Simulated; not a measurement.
# WO3 (P4/ncc): converging the G0W0 gap, part 2 of 2

Aim: see how the G0W0 gap of WO3 (P4/ncc) on PBEsol moves with empty bands and screening cutoff, and what each rung costs.

G0W0 on PBEsol, plane waves, PAW. Known limits of the many-body steps: not at the basis limit; no spin-orbit coupling; coarse k mesh.

So far. Step 4 (1010 empty bands, screening to 160 eV): Against the run with 4×4×2 mesh, 469 empty bands, screening to 96 eV, the gap moves by +0.03 eV.

**5. Changing the k mesh: 2×2×2 mesh, 469 empty bands, screening to 96 eV**

Only the mesh changes. It samples the long-range screening, which converges on its own terms. Bands and cutoff differ from the step before, so it is read against an earlier run that matches them.

Input file input.yaml:

```yaml
crystal:
  lattice:
    - [5.2885, 0.0, 0.0]
    - [0.0, 5.2885, 0.0]
    - [0.0, 0.0, 7.8626]
  atoms:
    - { symbol: W, position: [0.5, 0.0, 0.282010895] }
    - { symbol: W, position: [0.0, 0.5, 0.217989105] }
    - { symbol: W, position: [0.0, 0.5, 0.717989105] }
    - { symbol: W, position: [0.5, 0.0, 0.782010895] }
    - { symbol: O, position: [0.2211397811, 0.7788602189, 0.25] }
    - { symbol: O, position: [0.7211397811, 0.7211397811, 0.25] }
    - { symbol: O, position: [0.7788602189, 0.2211397811, 0.25] }
    - { symbol: O, position: [0.2788602189, 0.2788602189, 0.25] }
    - { symbol: O, position: [0.2788602189, 0.7211397811, 0.75] }
    - { symbol: O, position: [0.7788602189, 0.7788602189, 0.75] }
    - { symbol: O, position: [0.7211397811, 0.2788602189, 0.75] }
    - { symbol: O, position: [0.2211397811, 0.2211397811, 0.75] }
    - { symbol: O, position: [0.5, 0.0, 0.0052932372] }
    - { symbol: O, position: [0.0, 0.5, 0.4947067628] }
    - { symbol: O, position: [0.0, 0.5, 0.9947067628] }
    - { symbol: O, position: [0.5, 0.0, 0.5052932372] }
kpoints:
  mp_grid: { grid: [2, 2, 2] }
hamiltonian:
  xc: pbesol
scf:
  occupations: { method: fixed }
gw:
  n_empty_bands: 469
  ecut_chi: 96
  qp_bands: [v4, c4]
  qp_kpoints: band_edges
  screening: { model: contour_deformation }
```

Run with:

```console
> dft run input.yaml --threads 3 --pin off --max-ram 92160MiB --backend cuda --events-out ev --progress --plain --runs-dir out --devices 1 --max-vram 13GiB  # rebuilt from the run's record
```

Numbers of over 12 decimals in the logs are rounded to 6 here.

What it wrote:

```text
GPUs: using 1 of 1 available (devices: 1).
[...]
GPU FFT provider: cuFFT
GPU libraries: cuBLAS 13.8.2, cuFFT 12.4.0, cuSOLVER 12.3.4
Crystal: 16 atoms, lattice volume = 219.903 Å³
Basis set: ecut = 420 eV, 4291 PW (Γ)
Bands: 80, of which v1, the nominal top of the filled ones, is band 64 counted from 1 (63 counted from 0)
Symmetry: 16 space group operations
[...]
k-points: 6 of 8
[...]
0    68      7.6068   -15.7242    -3.9530   -20.4241  0.7392     8.3771     8.3537  root
[...]
5    65      8.9012   -16.6358    -4.1783   -21.6465  0.7213     9.7668     9.7337  root
     5    66      8.9012   -16.6358    -4.1783   -21.6465  0.7213     9.7668     9.7337  root
     5    67      8.9012   -16.6358    -4.1783   -21.6465  0.7213     9.7668     9.7337  root
     5    68      8.9012   -16.6358    -4.1783   -21.6465  0.7213     9.7668     9.7337  root
[key lines of the parts left out:]
SCF converged after 8 iterations
Free energy (F): -47760.304792 eV
Fermi energy:    6.011952 eV
```

Wall time 16 s (1 × NVIDIA H100 80GB HBM3 (shared by 6 runs) with 3 threads of AMD EPYC 7R13 (Zen 3), shared host); peak memory 1.6 GiB.

Numbers from this step:

```yaml
bands_summed: 533
rpa_eps_infinity_on_this_mesh_eigenvalues: 5.132, 19.33, 19.33
plane_waves_in_the_screening_matrix: 485
g0w0_gap_on_the_mesh: 1.484 eV
k_of_the_valence_top: 0, 0, -0.5
k_of_the_conduction_bottom: 0, 0, 0
starting_gap_on_the_mesh: 0.7042 eV
least_direct_g0w0_gap_on_the_computed_points: 1.485 eV
```

Against the run with 4×4×2 mesh, 469 empty bands, screening to 96 eV, the gap moves by −0.23 eV, while the start moved by −0.13 eV.

**6. Changing the frequency model: 4×4×2 mesh, 1010 empty bands, screening to 160 eV, plasmon pole**

A plasmon pole stands in for the full frequency dependence of the screening; this run shows what that costs in accuracy. Bands and cutoff differ from the step before, so it is read against an earlier run that matches them.

Changes to input.yaml since step 5:

```diff
@@ -23,3 +23,3 @@
 kpoints:
-  mp_grid: { grid: [2, 2, 2] }
+  mp_grid: { grid: [4, 4, 2] }
 hamiltonian:
@@ -29,6 +29,6 @@
 gw:
-  n_empty_bands: 469
-  ecut_chi: 96
+  n_empty_bands: 1010
+  ecut_chi: 160.0
   qp_bands: [v4, c4]
   qp_kpoints: band_edges
-  screening: { model: contour_deformation }
+  screening: { model: godby_needs }
```

What it wrote:

```text
GPUs: using 1 of 1 available (devices: 1).
[...]
GPU FFT provider: cuFFT
GPU libraries: cuBLAS 13.8.2, cuFFT 12.4.0, cuSOLVER 12.3.4
Crystal: 16 atoms, lattice volume = 219.903 Å³
Basis set: ecut = 420 eV, 4291 PW (Γ)
Bands: 80, of which v1, the nominal top of the filled ones, is band 64 counted from 1 (63 counted from 0)
Symmetry: 16 space group operations
[...]
k-points: 12 of 32
[...]
0    68      7.6432   -15.7636    -3.8734   -20.4070  0.8044     8.4161     8.4132  root
[...]
11    65      8.9389   -16.6378    -4.1104   -21.6350  0.7911     9.8306     9.8255  root
    11    66      8.9389   -16.6378    -4.1104   -21.6350  0.7911     9.8306     9.8255  root
    11    67      8.9389   -16.6378    -4.1104   -21.6350  0.7911     9.8306     9.8255  root
    11    68      8.9389   -16.6378    -4.1104   -21.6350  0.7911     9.8306     9.8255  root
[key lines of the parts left out:]
SCF converged after 8 iterations
Free energy (F): -47760.839301 eV
Fermi energy:    5.933745 eV
```

Elapsed: 2.2 min, on 1 × NVIDIA H100 80GB HBM3 (shared by 6 runs) with 3 threads; peak memory 6.4 GiB.

This step gave:

```
bands summed                                 : 1074
plasmon-pole fit frequency                   : 28.33 eV
RPA ε∞ on this mesh (eigenvalues)            : 4.972, 9.122, 9.122
plane waves in the screening matrix          : 1025
G0W0 gap on the mesh                         : 1.697 eV
k of the valence top                         : 0, 0, -0.5
k of the conduction bottom                   : 0, 0, 0
starting gap on the mesh                     : 0.8331 eV
least direct G0W0 gap on the computed points : 1.697 eV
```

Against the run with 4×4×2 mesh, 1010 empty bands, screening to 160 eV, the gap moves by −0.05 eV.

**7. Changing the files and raising the bands: 4×4×2 mesh, 1497 empty bands, screening to 208 eV, hard PAW files**

Other atomic data (hard PAW) test the pseudisation: the cutoff goes from 420 to 930 eV and the valence electrons from 128 to 184, which opens shells that were frozen. Bands and screening cutoff change too, so the step is no clean test of the files.

Changes to input.yaml since step 6:

```diff
@@ -26,2 +26,3 @@
   xc: pbesol
+  pseudopotentials: { kind: paw, source: dft }
 scf:
@@ -29,6 +30,6 @@
 gw:
-  n_empty_bands: 1010
-  ecut_chi: 160.0
+  n_empty_bands: 1497
+  ecut_chi: 208.0
   qp_bands: [v4, c4]
   qp_kpoints: band_edges
-  screening: { model: godby_needs }
+  screening: { model: contour_deformation }
```

What it wrote:

```text
GPUs: using 1 of 1 available (devices: 1).
[...]
GPU FFT provider: cuFFT
GPU libraries: cuBLAS 13.8.2, cuFFT 12.4.0, cuSOLVER 12.3.4
Crystal: 16 atoms, lattice volume = 219.903 Å³
Basis set: ecut = 930 eV, 14119 PW (Γ)
Bands: 111, of which v1, the nominal top of the filled ones, is band 92 counted from 1 (91 counted from 0)
Symmetry: 16 space group operations
[...]
k-points: 12 of 32
[...]
0    96      9.1093   -15.7405    -4.0958   -20.3839  0.7592     9.6635     9.6568  root
[...]
11    93     10.4083   -16.6144    -4.4033   -21.6121  0.7378    11.0124    11.0026  root
    11    94     10.4083   -16.6144    -4.4033   -21.6121  0.7378    11.0124    11.0026  root
    11    95     10.4083   -16.6144    -4.4033   -21.6121  0.7378    11.0124    11.0026  root
    11    96     10.4083   -16.6144    -4.4033   -21.6121  0.7378    11.0124    11.0026  root
[key lines of the parts left out:]
SCF converged after 10 iterations
Free energy (F): -77744.123127 eV
Fermi energy:    7.390683 eV
```

It took 5.5 min on 1 × NVIDIA H100 80GB HBM3 (shared by 6 runs) with 3 threads; peak memory 11 GiB.

Numbers from this step:

```
bands summed                                 : 1589
RPA ε∞ on this mesh (eigenvalues)            : 4.966, 9.096, 9.096
plane waves in the screening matrix          : 1491
G0W0 gap on the mesh                         : 1.799 eV
k of the valence top                         : 0, 0, -0.5
k of the conduction bottom                   : 0, 0, 0
starting gap on the mesh                     : 0.8413 eV
least direct G0W0 gap on the computed points : 1.800 eV
```

Against the run with 4×4×2 mesh, 1010 empty bands, screening to 160 eV, the gap moves by +0.05 eV.

**8. Side by side**

Times are wall times on 1 × NVIDIA H100 80GB HBM3 (shared by 6 runs) with 3 threads of AMD EPYC 7R13 (Zen 3), shared host, good to a factor of about two.

```tsv
mesh	files	frequency	bands summed	cutoff (eV)	start (eV)	G0W0 (eV)	time	host memory (GiB)
4×4×2	default PAW	contour deformation	230	48	0.833	1.918	21 s	1.4
4×4×2	default PAW	contour deformation	533	96	0.833	1.717	39 s	2.0
4×4×2	default PAW	contour deformation	1074	160	0.833	1.750	1.9 min	4.3
2×2×2	default PAW	contour deformation	533	96	0.704	1.484	16 s	1.6
4×4×2	default PAW	plasmon pole	1074	160	0.833	1.697	2.2 min	6.4
4×4×2	hard PAW	contour deformation	1589	208	0.841	1.799	5.5 min	11
```

How the two edges are built up, in eV (the quasiparticle level is the starting level plus Σx plus Σc less Vxc):

```tsv
run	edge	start	Σx	Σc	Vxc	Z	QP
230 bands	valence top	5.93	-26.17	5.06	-21.17	0.71	6.00
230 bands	conduction bottom	6.77	-15.59	-3.59	-20.33	0.78	7.92
533 bands	valence top	5.93	-26.17	4.88	-21.17	0.70	5.82
533 bands	conduction bottom	6.77	-15.59	-3.97	-20.33	0.77	7.53
1074 bands	valence top	5.93	-26.17	4.64	-21.17	0.69	5.58
1074 bands	conduction bottom	6.77	-15.59	-4.18	-20.33	0.77	7.33
```

**9. What came out**

```
230 bands, 48 eV   : 1.918 eV
533 bands, 96 eV   : 1.717 eV
1074 bands, 160 eV : 1.750 eV
mesh and start     : 4×4×2, PBEsol
```

In words: From 230 to 1074 bands the gap moves by −0.17 eV while the time grows 5.5-fold. Σc changes by −0.42 eV at the valence top and −0.59 eV at the conduction bottom, so the levels themselves move more than the gap between them. The gap turns back along the series, so no limit is drawn from it. On the 2×2×2 mesh in place of 4×4×2 the gap differs by −0.23 eV, of which −0.13 eV is already in the start. The plasmon-pole model gives −0.05 eV against contour deformation, 6 % of the correction, and saved no time in this program. With hard PAW files and 1589 bands the gap is 1.80 eV. The 4×4×2 mesh is coarse for this cell (its supercell is 16 Å along the shortest edge). The RPA ε∞ on it, from the PBEsol start, is 4.97 and 9.12; such meshes misread the long-range screening, most where the gap is narrow. The many-body steps are scalar-relativistic: spin-orbit coupling is not in them.

[Paths, hosts, dates, memory and timing lines, banners, echoed tables and standing remarks are left out of the program output.]

[Logs are printed without paths, hosts, clocks, repeated set-up lines and the standing remarks that a program may print on its own settings, such as how far it seeks lower states.]

[Runs of the session that timed out or met a known fault of the program may be left out.]

[Cells called generated may have been cut or substituted from an entry of the Crystallography Open Database or the Materials Project.]

[Hosts, paths, dates, database ids (printed as entryN), source tags and the programs' standing remarks are cut or masked in the printed files.]
